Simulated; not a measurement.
# TaCuP2 (model structure): what the settings do to the optical spectrum

Settings are changed, step by step, from a base run on TaCuP2 (model structure). The cell was made here by substitution or stacking, whether or not such a phase is known. It was built so: All N replaced by P in the R-3m structure of TaCuN2.

Main program and level: unnamed code; DFT, PBE, plane-wave PAW, default files, scalar-relativistic, independent-particle optical response without local fields.

Report form: the programs' logs are mostly left out.

## Step 1: Set-up

Symmetry: R-3m, No. 166, trigonal system. Conventional cell: a = 3.594 Å, b = 3.594 Å, c = 19.983 Å, α = 90.00°, β = 90.00°, γ = 120.00°. Nearest to Ta lie 6 P at 2.28 Å. Cu has 2 P at 2.38 Å nearest. Nearest to P lie 3 Ta at 2.28 Å and 1 Cu at 2.38 Å. All N replaced by P in the R-3m structure of TaCuN2. Farther neighbours are not listed.

## Step 2: Relaxation

Spectra hang on bond lengths, so the cell is first brought to its minimum.

This step: DFT, PBE, plane-wave PAW, default files, scalar-relativistic, relaxation.

The input, input.yaml:

```yaml
crystal:
  lattice:
    - [1.79684324, 1.03740793, 6.6610018]
    - [-1.79684324, 1.03740793, 6.6610018]
    - [0.0, -2.07481586, 6.6610018]
  atoms:
    - { symbol: Ta, position: [0.5, 0.5, 0.5] }
    - { symbol: Cu, position: [0.0, 0.0, 0.0] }
    - { symbol: P, position: [0.881, 0.881, 0.881] }
    - { symbol: P, position: [0.119, 0.119, 0.119] }
kpoints:
  mp_grid: { grid: [7, 7, 7] }
scf:
  occupations: { method: fermi_dirac, width: 0.05 }
hamiltonian:
  xc: pbe
  pseudopotentials: { kind: paw }
output:
  forces: true
  stress: true
relax:
  f_tol: 0.02
  max_steps: 50
  cell: {}
```

Command:

```console
> dft run input.yaml --threads 4 --pin off --max-ram 8192MiB --backend cpu --events-out ev --progress --plain --runs-dir out
```

It took 8.1 s on 4 threads of AMD EPYC 9R45, shared host; peak memory 0.51 GiB; 28 s of CPU time.

Step by step:

| step | energy less that of the first step (eV) | largest force component (eV/Å) | pressure (GPa) | volume (Å³) |
| --- | --- | --- | --- | --- |
| 1 | 0.0000 | 7.3471 | 30.61 | 74.50 |
| 2 | -2.7931 | 3.3359 | 8.21 | 80.70 |
| 3 | -3.6450 | 0.0569 | 0.10 | 80.79 |
| 4 | -3.7179 | 0.0036 | -1.81 | 81.23 |
| 5 | -3.9490 | 0.5046 | -4.46 | 77.75 |
| 6 | -4.1160 | 0.3234 | -3.03 | 72.21 |
| 7 | -4.1337 | 0.1915 | 0.78 | 70.21 |
| 8 | -4.1349 | 0.0995 | 0.14 | 69.57 |
| 9 | -4.1371 | 0.0045 | 0.05 | 70.12 |
| 10 | -4.1371 | 0.0007 | 0.00 | 70.12 |
| 11* | -4.1545 | 0.0015 | 0.36 | 70.12 |
| 12 | -4.1552 | 0.0040 | 0.02 | 70.14 |
| 13 | -4.1552 | 0.0000 | 0.00 | 70.13 |
| 14* | -4.1553 | 0.0000 | 0.00 | 70.13 |

Relaxation steps marked * repeat the geometry before them on a plane-wave basis chosen anew for their cell, so energy and pressure can jump there.

The run keeps the 12 symmetry operations that it works with, so distortions that break them were not tested.

| cell as run | before | after | change |
| --- | --- | --- | --- |
| a (Å) | 6.977 | 8.049 | +15.4 % |
| b (Å) | 6.977 | 8.049 | +15.4 % |
| c (Å) | 6.977 | 8.049 | +15.4 % |
| α (°) | 29.85 | 23.04 | -22.8 % |
| β (°) | 29.85 | 23.04 | -22.8 % |
| γ (°) | 29.85 | 23.04 | -22.8 % |
| volume (Å³/atom) | 18.62 | 17.53 | -5.9 % |

The atoms that moved most (Å, as changes of fractional coordinates times the final cell):

| atom | dx | dy | dz | length |
| --- | --- | --- | --- | --- |
| P4 | 0.000 | 0.000 | -0.583 | 0.583 |
| P3 | 0.000 | 0.000 | 0.583 | 0.583 |

Final coordinates:

```xyz
4
Lattice="1.6078 0.9283 7.8320 -1.6078 0.9283 7.8320 0.0000 -1.8565 7.8320" Properties=species:S:1:pos:R:3 pbc="T T T"
Ta    0.0000    0.0000   11.7480
Cu    0.0000    0.0000    0.0000
P     0.0000    0.0000   21.2833
P     0.0000    0.0000    2.2127
```

The relaxation ends with a largest force component of 1.1e-5 eV/Å and a pressure of 0.00 GPa.

## Step 3: Spectrum

The spectrum is a sum over vertical transitions between filled and empty bands at the fixed density, so many empty bands are needed.

This step: DFT, PBE, plane-wave PAW, default files, scalar-relativistic, independent-particle optical response without local fields.

The input, input.yaml:

```yaml
crystal:
  lattice:
    - [1.6077933216, 0.928259907, 7.8319808833]
    - [-1.6077933216, 0.928259907, 7.8319808833]
    - [0.0, -1.856519814, 7.8319808833]
  atoms:
    - { symbol: Ta, position: [0.5, 0.5, 0.5] }
    - { symbol: Cu, position: [0.0, 0.0, 0.0] }
    - { symbol: P, position: [0.9058275527, 0.9058275527, 0.9058275527] }
    - { symbol: P, position: [0.0941724473, 0.0941724473, 0.0941724473] }
kpoints:
  mp_grid: { grid: [11, 11, 11] }
scf:
  occupations: { method: fermi_dirac, width: 0.05 }
hamiltonian:
  xc: pbe
  pseudopotentials: { kind: paw }
output:
  optics:
    e_range: [0, 22]
    de: 0.05
    sigma: 0.1
    drude_damping: 0.1
    nscf_kmesh: { grid: [16, 16, 16] }
    bands: { spectra_wanted_up_to: 22 }
```

Elapsed: 2.3 min, on 4 threads; peak memory 4.9 GiB; 9 min of CPU time.

Read-outs, printed or worked out from the files:

| Property | Result |
| --- | --- |
| main peak of the optical conductivity above 1 eV, first axis | 1.475 eV |
| Drude plasma energy, first axis | 3.412 eV |
| bands summed | 65 |
| spectra valid up to | 31.37 eV |
| program's estimate of the k-sum error in Im epsilon | 0.1 % |
| electrons in the f-sum | 25.37 |

The Im ε has structure finer than the step of the table below, so its rows give means over 0.5 eV, whole bins alone (the curve runs from 0.3 to 22 eV). Peaks (eV: height): E ∥ x or y 1.45: 45.0; E ∥ z 2.00: 22.0, 2.85: 20.5, 6.05: 13.5.

Table of Im ε by photon energy; means over each step:

| photon energy (eV) | E ∥ x or y | E ∥ z |
| --- | --- | --- |
| 1.0 | 22.7 | 6.68 |
| 1.5 | 37.7 | 8.85 |
| 2.0 | 25.7 | 18.5 |
| 2.5 | 18.2 | 16.2 |
| 3.0 | 13.7 | 18.3 |
| 3.5 | 9.52 | 17.2 |
| 4.0 | 7.94 | 16.8 |
| 4.5 | 8.00 | 12.3 |
| 5.0 | 8.30 | 10.2 |
| 5.5 | 7.37 | 11.4 |
| 6.0 | 7.02 | 12.8 |
| 6.5 | 5.84 | 10.2 |
| 7.0 | 4.65 | 10.4 |
| 7.5 | 4.82 | 9.34 |
| 8.0 | 5.22 | 6.84 |
| 8.5 | 4.58 | 4.99 |
| 9.0 | 4.58 | 3.42 |
| 9.5 | 3.43 | 2.62 |
| 10.0 | 2.83 | 2.11 |
| 10.5 | 2.61 | 1.55 |
| 11.0 | 2.62 | 1.58 |
| 11.5 | 2.10 | 1.53 |
| 12.0 | 1.81 | 1.27 |
| 12.5 | 1.60 | 1.24 |
| 13.0 | 1.55 | 1.04 |
| 13.5 | 1.33 | 0.921 |
| 14.0 | 1.24 | 0.857 |
| 14.5 | 1.16 | 0.713 |
| 15.0 | 0.913 | 0.595 |
| 15.5 | 0.710 | 0.553 |
| 16.0 | 0.619 | 0.477 |
| 16.5 | 0.587 | 0.379 |
| 17.0 | 0.526 | 0.317 |
| 17.5 | 0.498 | 0.291 |
| 18.0 | 0.444 | 0.281 |
| 18.5 | 0.363 | 0.261 |
| 19.0 | 0.331 | 0.251 |
| 19.5 | 0.280 | 0.213 |
| 20.0 | 0.258 | 0.193 |
| 20.5 | 0.242 | 0.174 |
| 21.0 | 0.229 | 0.177 |
| 21.5 | 0.205 | 0.188 |

## Step 4: Sum at the mesh points, 15×15×15

How good is the plain sum over mesh points?

input.yaml, as its differences from that of step 3:

```diff
@@ -23,3 +23,4 @@
     drude_damping: 0.1
-    nscf_kmesh: { grid: [16, 16, 16] }
+    nscf_kmesh: { grid: [15, 15, 15] }
+    kdotp_interpolation: "off"
     bands: { spectra_wanted_up_to: 22 }
```

Wall time 49 s (4 threads); peak memory 1.9 GiB; 3.1 min of CPU time.

Read-outs, printed or worked out from the files:

```
centre of weight of the strongest loss peak in the window : 19.61 eV
Drude plasma energy, first axis                           : 3.773 eV
bands summed                                              : 64
spectra valid up to                                       : 30.66 eV
electrons in the f-sum                                    : 25.43
```

The sum runs over mesh points 0.15 Å⁻¹ apart with no interpolation, so peaks are partly noise of the mesh, and the Drude plasma energy, a sum over the Fermi surface, isn't converged.

The Im ε, E ∥ x or y has structure finer than the step of the table below, so its rows give means over 1 eV, whole bins alone (the curve runs from 0.3 to 22 eV). Peaks (eV: height): base run 1.4: 45.0; sum at the mesh points, 15×15×15 1.4: 42.4.

The runs together, line E ∥ x or y. The Im ε, E ∥ x or y by photon energy; means over each step:

| photon energy (eV) | base run | sum at the mesh points, 15×15×15 |
| --- | --- | --- |
| 1 | 27.5 | 28.4 |
| 2 | 26.9 | 27.2 |
| 3 | 13.4 | 13.3 |
| 4 | 8.12 | 8.13 |
| 5 | 8.15 | 8.14 |
| 6 | 6.83 | 6.87 |
| 7 | 4.83 | 4.83 |
| 8 | 5.03 | 4.99 |
| 9 | 4.38 | 4.39 |
| 10 | 2.83 | 2.84 |
| 11 | 2.51 | 2.56 |
| 12 | 1.83 | 1.80 |
| 13 | 1.51 | 1.50 |
| 14 | 1.24 | 1.26 |
| 15 | 0.917 | 0.899 |
| 16 | 0.632 | 0.636 |
| 17 | 0.530 | 0.531 |
| 18 | 0.441 | 0.438 |
| 19 | 0.326 | 0.327 |
| 20 | 0.257 | 0.260 |
| 21 | 0.227 | 0.222 |

The Drude plasma energy along the first axis goes from 3.41 to 3.77 eV, in 35 % of the base run's time.

## Step 5: Norm-conserving files

Against step 3, at the same geometry, the potentials and the cutoff change.

Another family of potentials for the same physics.

This step: DFT, PBE, plane waves, norm-conserving files, scalar-relativistic, independent-particle optical response without local fields.

input.yaml, as its differences from that of step 4:

```diff
@@ -16,3 +16,3 @@
   xc: pbe
-  pseudopotentials: { kind: paw }
+  pseudopotentials: { kind: nc }
 output:
@@ -23,4 +23,3 @@
     drude_damping: 0.1
-    nscf_kmesh: { grid: [15, 15, 15] }
-    kdotp_interpolation: "off"
+    nscf_kmesh: { grid: [16, 16, 16] }
     bands: { spectra_wanted_up_to: 22 }
```

The cutoff isn't typed and follows the default for these files.

Wall time 9.5 min (4 threads); peak memory 6.4 GiB.

Numbers from this step:

```
main peak of the optical conductivity above 1 eV, first axis : 1.467 eV
Drude plasma energy, first axis                              : 3.418 eV
bands summed                                                 : 65
spectra valid up to                                          : 31.39 eV
program's estimate of the k-sum error in Im epsilon          : 0.11 %
electrons in the f-sum                                       : 25.48
```

The Im ε, E ∥ x or y has structure finer than the step of the table below, so its rows give means over 0.5 eV, whole bins alone (the curve runs from 0.3 to 22 eV). Peaks (eV: height): base run 1.45: 45.0; norm-conserving files 1.45: 45.2.

The runs together, line E ∥ x or y. The Im ε, E ∥ x or y by photon energy; means over each step:

| photon energy (eV) | base run | norm-conserving files |
| --- | --- | --- |
| 1.0 | 22.7 | 23.1 |
| 1.5 | 37.7 | 37.9 |
| 2.0 | 25.7 | 25.8 |
| 2.5 | 18.2 | 18.1 |
| 3.0 | 13.7 | 13.7 |
| 3.5 | 9.52 | 9.48 |
| 4.0 | 7.94 | 7.89 |
| 4.5 | 8.00 | 7.99 |
| 5.0 | 8.30 | 8.32 |
| 5.5 | 7.37 | 7.36 |
| 6.0 | 7.02 | 7.03 |
| 6.5 | 5.84 | 5.84 |
| 7.0 | 4.65 | 4.66 |
| 7.5 | 4.82 | 4.83 |
| 8.0 | 5.22 | 5.23 |
| 8.5 | 4.58 | 4.61 |
| 9.0 | 4.58 | 4.60 |
| 9.5 | 3.43 | 3.45 |
| 10.0 | 2.83 | 2.86 |
| 10.5 | 2.61 | 2.64 |
| 11.0 | 2.62 | 2.65 |
| 11.5 | 2.10 | 2.12 |
| 12.0 | 1.81 | 1.84 |
| 12.5 | 1.60 | 1.63 |
| 13.0 | 1.55 | 1.57 |
| 13.5 | 1.33 | 1.35 |
| 14.0 | 1.24 | 1.26 |
| 14.5 | 1.16 | 1.18 |
| 15.0 | 0.913 | 0.936 |
| 15.5 | 0.710 | 0.726 |
| 16.0 | 0.619 | 0.635 |
| 16.5 | 0.587 | 0.603 |
| 17.0 | 0.526 | 0.540 |
| 17.5 | 0.498 | 0.514 |
| 18.0 | 0.444 | 0.451 |
| 18.5 | 0.363 | 0.371 |
| 19.0 | 0.331 | 0.338 |
| 19.5 | 0.280 | 0.288 |
| 20.0 | 0.258 | 0.265 |
| 20.5 | 0.242 | 0.250 |
| 21.0 | 0.229 | 0.235 |
| 21.5 | 0.205 | 0.212 |

The conductivity's main peak above 1 eV stays at 1.47 eV and the Drude plasma energy along the first axis hardly moves (3.412 to 3.418 eV), at 4.1 times the base run's time.

## Step 6: All-electron LAPW

The same functional with all electrons and no frozen core.

This step: DFT, PBE, all-electron LAPW, scalar-relativistic, independent-particle optical response without local fields.

input.yaml, as its differences from that of step 5:

```diff
@@ -16,3 +16,3 @@
   xc: pbe
-  pseudopotentials: { kind: nc }
+  pseudopotentials: { kind: all_electron, lapw: {} }
 output:
```

Run time: 1.9 min. Hardware: 4 threads; peak memory 3.4 GiB.

This step gave:

| Item | Value |
| --- | --- |
| centre of weight of the strongest loss peak in the window | 19.59 eV |
| Drude plasma energy, first axis | 3.849 eV |
| bands summed | 93 |
| spectra valid up to | 35.19 eV |
| electrons in the f-sum | 29.42 |

The sum runs over mesh points 0.14 Å⁻¹ apart with no interpolation, so peaks are partly noise of the mesh, and the Drude plasma energy, a sum over the Fermi surface, isn't converged.

The Im ε, E ∥ x or y has structure finer than the step of the table below, so its rows give means over 0.5 eV, whole bins alone (the curve runs from 0.3 to 22 eV). Peaks (eV: height): base run 1.45: 45.0; all-electron LAPW 1.50: 47.7.

The runs together, line E ∥ x or y. The Im ε, E ∥ x or y by photon energy; means over each step:

| photon energy (eV) | base run | all-electron LAPW |
| --- | --- | --- |
| 1.0 | 22.7 | 23.2 |
| 1.5 | 37.7 | 36.9 |
| 2.0 | 25.7 | 26.0 |
| 2.5 | 18.2 | 18.3 |
| 3.0 | 13.7 | 13.7 |
| 3.5 | 9.52 | 9.50 |
| 4.0 | 7.94 | 7.93 |
| 4.5 | 8.00 | 7.95 |
| 5.0 | 8.30 | 8.35 |
| 5.5 | 7.37 | 7.28 |
| 6.0 | 7.02 | 7.17 |
| 6.5 | 5.84 | 5.76 |
| 7.0 | 4.65 | 4.57 |
| 7.5 | 4.82 | 5.00 |
| 8.0 | 5.22 | 5.15 |
| 8.5 | 4.58 | 4.59 |
| 9.0 | 4.58 | 4.46 |
| 9.5 | 3.43 | 3.47 |
| 10.0 | 2.83 | 2.85 |
| 10.5 | 2.61 | 2.56 |
| 11.0 | 2.62 | 2.66 |
| 11.5 | 2.10 | 2.05 |
| 12.0 | 1.81 | 1.81 |
| 12.5 | 1.60 | 1.62 |
| 13.0 | 1.55 | 1.51 |
| 13.5 | 1.33 | 1.37 |
| 14.0 | 1.24 | 1.24 |
| 14.5 | 1.16 | 1.14 |
| 15.0 | 0.913 | 0.904 |
| 15.5 | 0.710 | 0.705 |
| 16.0 | 0.619 | 0.627 |
| 16.5 | 0.587 | 0.579 |
| 17.0 | 0.526 | 0.526 |
| 17.5 | 0.498 | 0.494 |
| 18.0 | 0.444 | 0.433 |
| 18.5 | 0.363 | 0.368 |
| 19.0 | 0.331 | 0.334 |
| 19.5 | 0.280 | 0.295 |
| 20.0 | 0.258 | 0.321 |
| 20.5 | 0.242 | 0.282 |
| 21.0 | 0.229 | 0.291 |
| 21.5 | 0.205 | 0.258 |

The Drude plasma energy along the first axis goes from 3.41 to 3.85 eV, at about the same cost. Part of this change is the error of a sum at mesh points without interpolation, not the method.

## Step 7: The ladder

Times are for 4 threads of AMD EPYC 9R45, shared host. Results by setting:

| no. | run | Drude plasma energy, first axis (eV) | time | memory (GiB) |
| --- | --- | --- | --- | --- |
| 1 | spectrum | 3.412 | 2.3 min | 4.9 |
| 2 | sum at the mesh points, 15×15×15 (k not converged) | 3.773 | 49 s | 1.9 |
| 3 | norm-conserving files | 3.418 | 9.5 min | 6.4 |
| 4 | all-electron LAPW (k not converged) | 3.849 | 1.9 min | 3.4 |

## Step 8: Summary of results

```json
{
 "main peak of the optical conductivity above 1 eV, first axis": "1.47 eV",
 "Drude plasma energy, first axis": "3.41 eV"
}
```

The Drude plasma energy along the first axis moves most in “all-electron LAPW” (+13 %, partly through the sum over k) and “sum at the mesh points, 15×15×15” (+11 %). It changes by under 1 % in “norm-conserving files”. Along x the bare Drude plasma energy is 3.4 eV; Re ε first rises through zero at 0.61 eV, far lower, because interband transitions screen the carriers. Im ε is 25 there, so the loss peak at that energy is weak. Across the runs of step 7 the Drude plasma energy, first axis runs from 3.41 eV (spectrum) to 3.85 eV (all-electron LAPW (k not converged)), while the wall time spans a factor of 12. In the base run ε includes the program's bounded estimate of what the bands above those summed add. The carriers' damping of 0.1 eV is typed, not computed; at 0.8 eV the carriers give 11 % of Im ε along the first axis; the rest comes from the sum over bands, which at low energy also holds close bands and the noise of the mesh. Spin-orbit coupling is left out although heavy atoms are present. The Fermi-Dirac width of 0.05 eV acts as an electron temperature of 580 K in the carriers' term.

[Logs are printed without paths, hosts, clocks, repeated set-up lines and the standing remarks that a program may print on its own settings, such as how far it seeks lower states.]

[Hosts, paths, dates, database ids (printed as entryN), source tags and the programs' standing remarks are cut or masked in the printed files.]
